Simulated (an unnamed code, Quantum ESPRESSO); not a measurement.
**TmMg (Pm-3m): what goes wrong in a phonon run**

What do faulty inputs do to a phonon run on TmMg (Pm-3m)?

Method: DFT PBEsol, scalar-relativistic, plane waves, PseudoDojo norm-conserving, 4f in core pseudopotentials, in Quantum ESPRESSO 7.5.

This is a report of a sequence of runs, with most program output left out.

### Step 1. The structure

It takes space group Pm-3m (No. 221, cubic). The conventional cell has a = 3.688 Å, b = 3.688 Å, c = 3.688 Å, α = 90.00°, β = 90.00°, γ = 90.00°. Nearest to Tm lie 8 Mg at 3.19 Å. Nearest to Mg lie 8 Tm at 3.19 Å. Farther neighbours are not listed.

Coordinates:

```cif
data_structure
_symmetry_space_group_name_H-M 'P 1'
_symmetry_Int_Tables_number 1
_cell_length_a 3.6878
_cell_length_b 3.6878
_cell_length_c 3.6878
_cell_angle_alpha 90.000
_cell_angle_beta 90.000
_cell_angle_gamma 90.000
_cell_volume 50.15
loop_
_atom_site_label
_atom_site_type_symbol
_atom_site_fract_x
_atom_site_fract_y
_atom_site_fract_z
_atom_site_occupancy
Tm1 Tm 0.50000 0.50000 0.50000 1
Mg2 Mg 0.00000 0.00000 0.00000 1
```

### Step 2. Self-consistent run for the response

Perturbation theory inherits every error of the wavefunctions, so the threshold is set near the limit of the arithmetic. Occupations are smeared.

scf.in reads:

```
&control
   calculation = 'scf'
   prefix = 'x'
   outdir = './tmp'
   pseudo_dir = './pseudo'
   tprnfor = .true.
   tstress = .true.
/
&system
   ibrav = 1
   celldm(1) = 6.96892826
   nat = 2
   ntyp = 2
   ecutwfc = 76.0
   input_dft = 'pbesol'
   occupations = 'smearing'
   smearing = 'mv'
   degauss = 0.02
/
&electrons
   conv_thr = 1.0d-12
   mixing_beta = 0.7
   electron_maxstep = 100
/
ATOMIC_SPECIES
 Tm    168.9342  Tm.upf
 Mg     24.3050  Mg.upf
ATOMIC_POSITIONS crystal
 Tm     0.500000000   0.500000000   0.500000000
 Mg     0.000000000   0.000000000   0.000000000
K_POINTS automatic
 8 8 8 0 0 0
```

On the command line:

```bash
> OMP_NUM_THREADS=1 mpirun -n 4 pw.x -nk 4 -in scf.in > scf.out
```

Elapsed: 8.3 s, on 4 MPI ranks of Arm Neoverse V1, shared host.

Read from the output:

| Quantity | Value |
| --- | --- |
| volume per atom | 25.08 Å³ |
| pressure | -0.02300 GPa |
| gap on the k-mesh | 0 eV |

The cell stands at -0.023 GPa, close enough for phonons.

### Step 3. Zone-centre response

At q = 0 one unit cell holds all displacements; symmetry groups them into irreducible representations that are solved one by one. With smeared occupations no response to a homogeneous field can be asked.

ph.in reads:

```
phonons
&inputph
   prefix = 'x'
   outdir = './tmp'
   fildyn = 'g.dyn'
   tr2_ph = 1.0d-18
   alpha_mix(1) = 0.4
   nmix_ph = 8
/
0.000000000000 0.000000000000 0.000000000000
```

On the command line:

```bash
> OMP_NUM_THREADS=1 mpirun -n 4 ph.x -nk 4 -in ph.in > ph.out
```

Wall time 2 min (4 MPI ranks); 7.8 min of CPU time.

Read from the output:

```
largest acoustic frequency at the zone centre before the sum rule : 18.1 cm⁻¹
highest optical zone-centre mode (no LO-TO term)                  : 236.1 cm⁻¹
lowest optical zone-centre mode                                   : 236.1 cm⁻¹
```

The acoustic modes at Γ come out as far as 18.1 cm⁻¹ from zero, where they should vanish, a sizeable error of basis and grid or of the response kernel of this functional.

### Step 4. Self-consistent run for the response: Gamma-only wave functions

A fault is put into the input on purpose.

Edit scf.in of step 2 so:

```diff
@@ -20,5 +20,5 @@
 &electrons
-   conv_thr = 1.0d-12
+   conv_thr = 1.0d-10
    mixing_beta = 0.7
-   electron_maxstep = 100
+   electron_maxstep = 60
 /
@@ -30,3 +30,2 @@
  Mg     0.000000000   0.000000000   0.000000000
-K_POINTS automatic
- 8 8 8 0 0 0
+K_POINTS gamma
```

On the command line:

```bash
> OMP_NUM_THREADS=1 mpirun -n 4 pw.x -nk 1 -in scf.in > scf.out
```

Wall time 0.88 s (4 MPI ranks).

The program raised no error, yet the settings are not those of a careful run.

The fault: Gamma-only wave functions; the pressure is -17.18 GPa against -0.02300 GPa in the sound run.

ph.x needs complex wavefunctions on a k mesh.

### Step 5. Response at one wavevector: Gamma-only wave functions

The response is run on the faulty ground state of the step before.

ph.in reads:

```
phonons
&inputph
   prefix = 'x'
   outdir = './tmp'
   fildyn = 'b.dyn'
   tr2_ph = 1.0d-18
   alpha_mix(1) = 0.4
   nmix_ph = 8
   niter_ph = 50
/
0.500000000262 0.000000000000 0.000000000000
```

On the command line:

```bash
> OMP_NUM_THREADS=1 mpirun -n 4 ph.x -nk 1 -in ph.in > ph.out
```

Elapsed: 0.63 s, on 4 MPI ranks.

The program refused the input: “Error in routine phq_readin (1): cannot start from pw.x data file using Gamma-point tricks”.

The fault: Gamma-only wave functions.

ph.x needs complex wavefunctions on a k mesh.

### Step 6. Ground state: a smearing far too narrow for the mesh

Edit scf.in of step 4 so:

```diff
@@ -17,3 +17,3 @@
    smearing = 'mv'
-   degauss = 0.02
+   degauss = 5.0d-04
 /
@@ -30,2 +30,3 @@
  Mg     0.000000000   0.000000000   0.000000000
-K_POINTS gamma
+K_POINTS automatic
+ 8 8 8 0 0 0
```

On the command line:

```bash
> OMP_NUM_THREADS=1 mpirun -n 4 pw.x -nk 4 -in scf.in > scf.out
```

It took 7.6 s on 4 MPI ranks.

The run ended normally, but on settings that are not sound.

The fault: a smearing far too narrow for the mesh; the pressure is -0.131 GPa against -0.02300 GPa in the sound run.

With so few points the Fermi surface is sampled by chance; width and mesh have to be chosen together.

### Step 7. Response at one wavevector: a smearing far too narrow for the mesh

It starts from a fresh copy of the ground state of step 6.

ph.in is that of step 5.

On the command line:

```bash
> OMP_NUM_THREADS=1 mpirun -n 4 ph.x -nk 4 -in ph.in > ph.out
```

Elapsed: 3.7 min, on 4 MPI ranks.

The program raised no error, yet the settings are not those of a careful run.

The fault: a smearing far too narrow for the mesh.

With so few points the Fermi surface is sampled by chance; width and mesh have to be chosen together.

### Step 8. Summary of results

| Quantity | Value |
| --- | --- |
| Gamma-only wave functions (pw.x) | ran to the end; the pressure is -17.18 GPa against -0.02300 GPa in the sound run |
| Gamma-only wave functions (ph.x) | refused: Error in routine phq_readin (1): cannot start from pw.x data file using Gamma-point tricks |
| A smearing far too narrow for the mesh (pw.x) | ran to the end; the pressure is -0.131 GPa against -0.02300 GPa in the sound run |
| A smearing far too narrow for the mesh (ph.x) | ran to the end |

**Reading.** An error message ends the chain for Gamma-only wave functions. It runs on without an error for a smearing far too narrow for the mesh; there the results, not the exit status, have to be read.

[Host names and launcher messages were left out of these logs when they were recorded.]

[Logs are printed without paths, hosts, clocks, repeated set-up lines and the standing remarks that a program may print on its own settings, such as how far it seeks lower states.]

[Hosts, paths, dates, database ids (printed as entryN), source tags and the programs' standing remarks are cut or masked in the printed files.]
